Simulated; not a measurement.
# The antisite Cd_S in CdS (F-43m) at charge −2

Aim: the structure, spin and electronic states of Cd_S in CdS (F-43m) with charge −2. The model is a cell of 54 host atoms with 1 S taken out and 1 Cd put in.

Program: an electronic-structure code. Level of theory: plane-wave PAW DFT, r2SCAN and PBEsol; relaxation and single points of a defect supercell at fixed charge in a uniform background. Results are calculated unless marked as measured.

## (1) Starting point

The cell holds 54 atoms: 28 Cd and 26 S. Cell: a = 12.471 Å, b = 12.471 Å, c = 12.471 Å, α = 60.0°, β = 60.0°, γ = 60.0°. It derives from CdS (space group F-43m). Nearest the centre at fractional (0.250, 0.583, 0.583): Cd10 at 0.00 Å, Cd35 at 2.55 Å, Cd17 at 2.55 Å, Cd29 at 2.55 Å, Cd33 at 2.55 Å, S12 at 4.16 Å, S16 at 4.16 Å, S26 at 4.16 Å. The cell carries charge −2.

Screening for the image-charge correction: ε∞ = 6.49, ε0 = 10.34, computed on the host (DFPT, PBEsol, on the r2SCAN cell), and a cell off the functional's own equilibrium shifts the ionic part.

The cell's shortest repeat is 12.5 Å.

## (2) Relaxation, r2SCAN

Each atom starts 0.05 Å or so off its site in a random direction: a symmetric start keeps its symmetry, and would miss off-centre moves and Jahn–Teller distortions. Forces are taken at one point at (¼, ¼, ¼). The cell holds 2 electrons more than the neutral one, with a uniform background that keeps it neutral on the whole.

A first try with fixed occupations did not converge (60 cycles in all, 3.3 s). This run has a Fermi–Dirac width of 0.01 eV.

The input, qm2.relax_smeared/input.yaml:

```yaml
crystal:
  lattice:
    - [0.0, 8.81802968, 8.81802968]
    - [8.81802968, 0.0, 8.81802968]
    - [8.81802968, 8.81802968, 0.0]
  atoms:
    - { symbol: Cd, position: [0.0, 0.0, 0.0] }
    - { symbol: S, position: [0.25, 0.25, 0.25] }
    - { symbol: Cd, position: [0.0, 0.0, 0.33333333] }
    - { symbol: S, position: [0.25, 0.25, 0.58333333] }
    - { symbol: Cd, position: [0.0, 0.0, 0.66666667] }
    - { symbol: S, position: [0.25, 0.25, 0.91666667] }
    - { symbol: Cd, position: [0.0, 0.33333333, 0.0] }
    - { symbol: S, position: [0.25, 0.58333333, 0.25] }
    - { symbol: Cd, position: [0.0, 0.33333333, 0.33333333] }
    - { symbol: Cd, position: [0.25, 0.58333333, 0.58333333] }
    - { symbol: Cd, position: [0.0, 0.33333333, 0.66666667] }
    - { symbol: S, position: [0.25, 0.58333333, 0.91666667] }
    - { symbol: Cd, position: [0.0, 0.66666667, 0.0] }
    - { symbol: S, position: [0.25, 0.91666667, 0.25] }
    - { symbol: Cd, position: [0.0, 0.66666667, 0.33333333] }
    - { symbol: S, position: [0.25, 0.91666667, 0.58333333] }
    - { symbol: Cd, position: [0.0, 0.66666667, 0.66666667] }
    - { symbol: S, position: [0.25, 0.91666667, 0.91666667] }
    - { symbol: Cd, position: [0.33333333, 0.0, 0.0] }
    - { symbol: S, position: [0.58333333, 0.25, 0.25] }
    - { symbol: Cd, position: [0.33333333, 0.0, 0.33333333] }
    - { symbol: S, position: [0.58333333, 0.25, 0.58333333] }
    - { symbol: Cd, position: [0.33333333, 0.0, 0.66666667] }
    - { symbol: S, position: [0.58333333, 0.25, 0.91666667] }
    - { symbol: Cd, position: [0.33333333, 0.33333333, 0.0] }
    - { symbol: S, position: [0.58333333, 0.58333333, 0.25] }
    - { symbol: Cd, position: [0.33333333, 0.33333333, 0.33333333] }
    - { symbol: S, position: [0.58333333, 0.58333333, 0.58333333] }
    - { symbol: Cd, position: [0.33333333, 0.33333333, 0.66666667] }
    - { symbol: S, position: [0.58333333, 0.58333333, 0.91666667] }
    - { symbol: Cd, position: [0.33333333, 0.66666667, 0.0] }
    - { symbol: S, position: [0.58333333, 0.91666667, 0.25] }
    - { symbol: Cd, position: [0.33333333, 0.66666667, 0.33333333] }
    - { symbol: S, position: [0.58333333, 0.91666667, 0.58333333] }
    - { symbol: Cd, position: [0.33333333, 0.66666667, 0.66666667] }
    - { symbol: S, position: [0.58333333, 0.91666667, 0.91666667] }
    - { symbol: Cd, position: [0.66666667, 0.0, 0.0] }
    - { symbol: S, position: [0.91666667, 0.25, 0.25] }
    - { symbol: Cd, position: [0.66666667, 0.0, 0.33333333] }
    - { symbol: S, position: [0.91666667, 0.25, 0.58333333] }
    - { symbol: Cd, position: [0.66666667, 0.0, 0.66666667] }
    - { symbol: S, position: [0.91666667, 0.25, 0.91666667] }
    - { symbol: Cd, position: [0.66666667, 0.33333333, 0.0] }
    - { symbol: S, position: [0.91666667, 0.58333333, 0.25] }
    - { symbol: Cd, position: [0.66666667, 0.33333333, 0.33333333] }
    - { symbol: S, position: [0.91666667, 0.58333333, 0.58333333] }
    - { symbol: Cd, position: [0.66666667, 0.33333333, 0.66666667] }
    - { symbol: S, position: [0.91666667, 0.58333333, 0.91666667] }
    - { symbol: Cd, position: [0.66666667, 0.66666667, 0.0] }
    - { symbol: S, position: [0.91666667, 0.91666667, 0.25] }
    - { symbol: Cd, position: [0.66666667, 0.66666667, 0.33333333] }
    - { symbol: S, position: [0.91666667, 0.91666667, 0.58333333] }
    - { symbol: Cd, position: [0.66666667, 0.66666667, 0.66666667] }
    - { symbol: S, position: [0.91666667, 0.91666667, 0.91666667] }
  host:
    repeats: [3, 3, 3]
    atoms:
      - { symbol: Cd, position: [0.0, 0.0, 0.0] }
      - { symbol: S, position: [0.75, 0.75, 0.75] }
total_charge: -2
basis:
  ecutwfc: 500
  xc_grid: 2
hamiltonian:
  xc: r2scan
  pseudopotentials: { kind: paw, paw: { folder: soft_1 } }
kpoints:
  mp_grid: { grid: [1, 1, 1], shift: [0.25, 0.25, 0.25] }
scf:
  occupations: { method: fermi_dirac, width: 0.01 }
  max_iter: 60
output:
  forces: true
  charged_corrections:
    epsilon: 6.49
    static_epsilon: 10.34
    defect_position: [0.25, 0.583333, 0.583333]
relax:
  f_tol: 0.02
  max_steps: 80
  random_displacement: { amplitude: 0.05, seed: 1303 }
checkpoint:
  write: "../qm2.relax_smeared.run"
  compress: false
  write_wavefunctions: true
  write_every: 100000
```

Command:

```
$ dft run input.yaml --threads 32 --pin off --max-ram 56524MiB --backend cuda --events-out ev --progress --plain --runs-dir out --max-vram 78GiB
```

Output:

```text
Engine: dft, aarch64-unknown-linux-gnu
[...]
Pseudopotential: Cd, paw, valence charge 20, recommended cutoff 500 eV (meta_gga), soft_1/Cd.paw
Pseudopotential: S, paw, valence charge 6, recommended cutoff 500 eV (meta_gga), soft_1/S.paw
Functional definition: r2SCAN
[...]
Crystal: 54 atoms, lattice volume = 1371.338 Å³
Basis set: ecut = 500 eV, 34717 PW (Γ), exchange–correlation on 192×192×192 points (8 copies of the dense FFT grid, shifted against one another)
Bands: 431, of which v1, the nominal top of the filled ones, is band 359 counted from 1 (358 counted from 0)
[...]
k-points: 1
[...]
Functional: x = r2scan, c = r2scan; τ floored in thin density (d = 2e-4 eV/Å³)
[...]
preconditioner: auto → LDOS  [insulator: Δε(μ)=0.067 eV  Ē_g=11.962 eV  σ=0.010 eV  W_gap=0.93  n_scr=330 (ndim 8)  ℏωp=22.3 eV  f_vac=0.126  D(μ)=13.32/eV (n_scr^D=58)  ε∞_Penn≈4.5  β→1.0]
[...]
SCF 5 converged in 7 iterations: F = -255082.367003 eV  dr2 = 5.32e-6
[...]
SCF 8 converged in 7 iterations: F = -255082.603836 eV  dr2 = 1.51e-6
[...]
relax step   9: F+E_penalty+E_count = -255082.64756249 eV  Δ(F+E_penalty+E_count) = -1.265e-2 eV  max|allowed force component| = 4.504e-2 eV/Å  Δτ_max = 0.0932 Å  (8 SCF iters, accepted)
[... the SCF cycles and remarks between the steps are left out from here to the last step ...]
relax step  12: F+E_penalty+E_count = -255082.65435499 eV  Δ(F+E_penalty+E_count) = -2.896e-3 eV  max|allowed force component| = 4.344e-2 eV/Å  Δτ_max = 0.0663 Å  (8 SCF iters, accepted)
[...]
SCF 20 converged in 7 iterations: F = -255082.663144 eV  dr2 = 4.67e-8
[...]
relax step  21: F+E_penalty+E_count = -255082.66417510 eV  Δ(F+E_penalty+E_count) = -5.178e-4 eV  max|allowed force component| = 3.518e-3 eV/Å  Δτ_max = 0.0166 Å  (7 SCF iters, accepted)
[...]
--- Relaxed structure (21 steps of the walk, 16 accepted, 0 SCFs on fresh bases) ---
[...]
```

Wall time 20 s (1 × NVIDIA GB200 with 32 threads of Arm Neoverse V2, shared host); peak memory 2.2 GiB.

Relaxation path:

```
step  energy less that of the first step (eV)  largest force component (eV/Å)
   1                                   0.0000                          1.0718
   2                                  -0.8351                          0.2079
   3                                  -0.9330                          0.1995
   4                                  -1.0800                          0.3806
   5                                  -1.2314                          0.4016
   6                                  -1.4096                          0.2464
   7                                  -1.4993                          0.1200
   8                                  -1.4683                          0.1590
   9                                  -1.5120                          0.0450
  10                                  -1.5148                          0.0231
  11                                  -1.5159                          0.0200
  12                                  -1.5188                          0.0434
  13                                  -1.5125                          0.1319
  14                                  -1.5243                          0.0480
  15                                  -1.5251                          0.0571
  16                                  -1.5132                          0.1700
  17                                  -1.5271                          0.0464
  18                                  -1.5219                          0.0996
  19                                  -1.5281                          0.0290
  20                                  -1.5276                          0.0320
  21                                  -1.5286                          0.0035
```

Relaxation steps 8, 13, 16, 18, 20 were tried and not accepted.

The atoms that moved most (Å, from the sites as typed, ahead of the random displacement, the mean shift of all atoms taken out):

```
atom      dx      dy      dz  length
Cd17  -0.393   0.358  -0.535   0.754
Cd29   0.352  -0.388  -0.527   0.743
Cd35  -0.047  -0.046   0.522   0.526
Cd33   0.025   0.025   0.522   0.523
 S52  -0.215   0.191  -0.278   0.400
 S22   0.191  -0.215  -0.277   0.399
Cd11  -0.128  -0.126  -0.258   0.314
 S40  -0.108  -0.107  -0.250   0.292
```

The largest force component ends at 0.0035 eV/Å, within the tolerance of 0.02 eV/Å. The energy fell by 1.53 eV, counted from the randomly displaced start.

Neighbours of Cd10 at the end:

```
atom  distance (Å)
Cd35         2.673
Cd33         2.693
Cd17         2.720
Cd29         2.722
 S52         3.900
 S22         3.907
  S8         3.943
 S12         3.999
```

## (3) Single point on the relaxed structure

The relaxed structure is kept and the sampling changed to a 2×2×2 shifted mesh. This run also reports how far each state near the gap is spread.

The sampling is now a 2×2×2 shifted mesh.

The input, qm2.point/input.yaml:

```yaml
crystal:
  checkpoint: "../qm2.relax_smeared.run"
  host: checkpoint
total_charge: -2
basis:
  ecutwfc: 500
  xc_grid: 2
hamiltonian:
  xc: r2scan
  pseudopotentials: { kind: paw, paw: { folder: soft_1 } }
kpoints:
  mp_grid: { grid: [2, 2, 2], shift: [0.5, 0.5, 0.5] }
scf:
  occupations: { method: fermi_dirac, width: 0.01 }
  max_iter: 60
output:
  forces: true
  eigenvalues: true
  charged_corrections:
    epsilon: 6.49
    static_epsilon: 10.34
    defect_position: [0.25, 0.583333, 0.583333]
  eigenstates: { localisation: true }
  populations: true
checkpoint:
  read: "../qm2.relax_smeared.run"
  write: "../qm2.point.run"
  compress: false
  write_wavefunctions: false
  write_every: 100000
```

Output:

```text
crystal.checkpoint: the structure is that of <dir>, a `relax` run, at its step 21: its result, under r2scan at a charge of -2 e; 54 atoms read, 0 with a starting moment; crystal.structure_sha256 for t [...]
[...]
Crystal: 54 atoms, lattice volume = 1371.338 Å³
Basis set: ecut = 500 eV, 34717 PW (Γ), exchange–correlation on 192×192×192 points (8 copies of the dense FFT grid, shifted against one another)
Bands: 431, of which v1, the nominal top of the filled ones, is band 359 counted from 1 (358 counted from 0)
[...]
SCF iter   2: F=—  HF=-255083.774692 eV  |F-HF|=—  |Δ(HF+E_count)|=   1.26e-1  Δρ=1.11e-3  dr2=8.38e-2  dr2_τ=1.62e-3  ethr=9.87e-5  ⟨swp⟩=4.2  Hψ=2290  notcnv=0  defer=64
[...]
SCF iter   7: F=—  HF=-255083.777850 eV  |F-HF|=—  |Δ(HF+E_count)|=   6.82e-7  Δρ=9.22e-6  dr2=1.13e-6  dr2_τ=8.72e-8  ethr=2.01e-9  ⟨swp⟩=2.0  Hψ=2819  notcnv=0  defer=255
SCF iter   8: F=—  HF=-255083.777850 eV  |F-HF|=—  |Δ(HF+E_count)|=   3.48e-7  Δρ=2.90e-6  dr2=1.45e-7  dr2_τ=7.40e-9  ethr=1.57e-10  ⟨swp⟩=2.0  Hψ=2809  notcnv=0  defer=255
[...]
SCF 1 converged in 9 iterations: F = -255083.777850 eV  dr2 = 1.39e-8
[...]
SCF converged after 9 iterations
[...]
--- Löwdin populations: 54 sites ---
[...]
spilling = 0.008242 (of n_electrons = 718.000000)
[...]
```

The job ended after 4.4 s (1 × NVIDIA GB200 with 32 threads; peak memory 2.9 GiB).

Under r2SCAN at a 2×2×2 shifted mesh the largest force component on this structure is 0.33 eV/Å, so it isn't at rest in these settings.

States next to the filling edge at the first k-point, on the run's own zero (eigenstates.tsv). The participation number counts the atoms that a state is spread over, of 54; bands count from 0.

```
spin  band  energy (eV)  occupation  participation  largest share on  share
both   353        6.016        2.00           31.0               S38   0.06
both   354        6.063        2.00           33.1              Cd10   0.07
both   355        6.284        2.00           34.8               S52   0.04
both   356        6.284        2.00           34.7               S40   0.04
both   357        8.004        2.00           12.2              Cd10   0.18
both   358        8.487        2.00           49.3              Cd10   0.04
both   359        9.116        0.00           13.1              Cd10   0.18
both   360        9.518        0.00           11.9              Cd10   0.19
both   361        9.701        0.00           44.1              Cd43   0.04
both   362        9.869        0.00           35.2              Cd41   0.09
both   363        9.995        0.00           40.4               Cd7   0.06
```

Under r2SCAN at the first k-point of a 2×2×2 shifted mesh, the highest filled state is spread over 49 of 54 atoms, and the lowest empty one, 0.63 eV above it, is spread over 13 of 54 atoms.

## (4) Single point, PBEsol

PBEsol on the same structure is run to see how far the result rests on the functional, though not on the errors that semilocal functionals share.

The input, qm2.pbesol/input.yaml:

```yaml
crystal:
  checkpoint: "../qm2.relax_smeared.run"
  host: checkpoint
total_charge: -2
basis:
  ecutwfc: 420
  xc_grid: 2
hamiltonian:
  xc: pbesol
  pseudopotentials: { kind: paw, paw: { folder: soft_1 }, xc_functional: pbe }
kpoints:
  mp_grid: { grid: [2, 2, 2], shift: [0.5, 0.5, 0.5] }
scf:
  occupations: { method: fermi_dirac, width: 0.01 }
  max_iter: 60
output:
  forces: true
  eigenvalues: true
  charged_corrections:
    epsilon: 6.49
    static_epsilon: 10.34
    defect_position: [0.25, 0.583333, 0.583333]
checkpoint:
  write: "../qm2.pbesol.run"
  compress: false
  write_wavefunctions: false
  write_every: 100000
```

Output:

```text
[...]
Crystal: 54 atoms, lattice volume = 1371.338 Å³
Basis set: ecut = 420 eV, 26813 PW (Γ), exchange–correlation on 180×180×180 points (8 copies of the dense FFT grid, shifted against one another)
Bands: 431, of which v1, the nominal top of the filled ones, is band 359 counted from 1 (358 counted from 0)
[...]
SCF iter   2: F=—  HF=-252176.580873 eV  |F-HF|=—  |Δ(HF+E_count)|=    2.66e0  Δρ=1.28e-2  dr2=3.08e0  ethr=2.30e-3  ⟨swp⟩=2.5  Hψ=2008  notcnv=0  defer=259
[...]
automatic band count: iteration 3 solves 416 bands in place of 431: the levels show a gap, and the empty bands left out lie too high to hold charge; the band table lists the bands solved (type scf.n_e [...]
[...]
SCF iter   8: F=—  HF=-252176.040313 eV  |F-HF|=—  |Δ(HF+E_count)|=   1.80e-2  Δρ=1.72e-5  dr2=6.02e-6  ethr=7.65e-9  ⟨swp⟩=2.0  Hψ=2726  notcnv=0  defer=203
SCF iter   9: F=—  HF=-252176.040316 eV  |F-HF|=—  |Δ(HF+E_count)|=   3.53e-6  Δρ=5.90e-6  dr2=5.20e-7  ethr=8.38e-10  ⟨swp⟩=2.0  Hψ=2799  notcnv=0  defer=203
[...]
SCF 1 converged in 11 iterations: F = -252176.040317 eV  dr2 = 1.37e-8
[...]
SCF converged after 11 iterations
[...]
```

Wall time 2.8 s (1 × NVIDIA GB200 with 32 threads); peak memory 1.4 GiB; 8.1 s of CPU time.

Under PBEsol at a 2×2×2 shifted mesh the largest force component on this structure is 0.24 eV/Å, so it isn't at rest in these settings. Filled and empty levels lie 0.17 eV apart.

From the caveats of place-levels on the r2SCAN run of this state at a 2×2×2 shifted mesh, each cut to its opening words:

- charge −2: how wide its charge is, is not read beside other atoms or cores, and a band state would take no correction
- charge −2: a band-filling correction moves a carrier to the host's band edge, which changes its energy by -1.775 eV
- charge −2: its alignment with the host at atomic sites is doubtful: the mean over the far sites moves by +0.0707 eV from their farther parts to their nearer, more than [...]
- charge −2: the host's ions (past the first shell or, of a walk that freed a part, those that it held) aren't shown at rest: they stand up to 0.407 Å off their sites, 0.61 [...]

## (5) Results

```json
{
 "charge": "−2",
 "total moment": "none, the run has no spin polarisation",
 "energy gained in the first finished relaxation of this state as set up": "1.53 eV, from the randomly displaced start",
 "largest displacement from the ideal sites (r2SCAN)": "0.75 Å",
 "neighbours of Cd10 (r2SCAN)": "Cd 2.67, Cd 2.69, Cd 2.72, Cd 2.72, S 3.90, S 3.91, S 3.94 Å",
 "move of Cd10 off its site": "0.24 Å",
 "highest filled state at the first k-point": "spread over 49 of 54 atoms",
 "lowest empty state at the first k-point": "0.63 eV above it, spread over 13 of 54 atoms"
}
```

In words: At charge −2 the cell relaxes by 1.53 eV from its start (a figure that depends in part on that start) in its first finished relaxation; after the last one (r2SCAN) atoms stand up to 0.75 Å from the ideal sites; at the first k-point the highest filled state is spread over 49 of 54 atoms and the lowest empty one lies 0.63 eV above it. place-levels (r2SCAN) holds charge −2 at 0 μB (lowest) and 2 μB (0.30 eV over the lowest), and puts (−1/−2) at 1.54 eV (with band filling) (no change of the lowest state) above the valence top, with a gap of 1.54 eV. The energy fell by 1.529 eV from the randomly displaced start; against the sites as typed, Cd17 ends farthest off, by 0.75 Å, once the mean shift is taken out. Under r2SCAN at a 2×2×2 shifted mesh the largest force component on this structure is 0.33 eV/Å, so it isn't at rest in these settings. Against a neutral run at the same places, place-levels reads the difference in charge as wide (2.43 Å where it is widest against the cell, wide from 1.76 Å); the carrier so read can be that of either run. Under r2SCAN at a 2×2×2 shifted mesh, the place-levels run that reads this state adds a band-filling term of -1.77 eV, which it does where it finds carriers beyond a band edge of the host. Fixed occupations did not converge here, and a width of 0.01 eV did. Limits: r2SCAN makes the gap too small and tends to spread out bound carriers; spin–orbit coupling, which can matter with heavy atoms, is left out; force components of up to 0.33 eV/Å remain in a run at the final settings.

[Logs are printed without paths, hosts, clocks, repeated set-up lines and the standing remarks that a program may print on its own settings, such as how far it seeks lower states.]

[Hosts, paths, dates, database ids (printed as entryN), source tags and the programs' standing remarks are cut or masked in the printed files.]

[A defect's name tells the site on which it was built; relaxed atoms can leave that site.]

[For some hosts the program warned that the k-mesh of the response run may be too coarse for force constants and the static dielectric constant; such warnings are not shown here.]
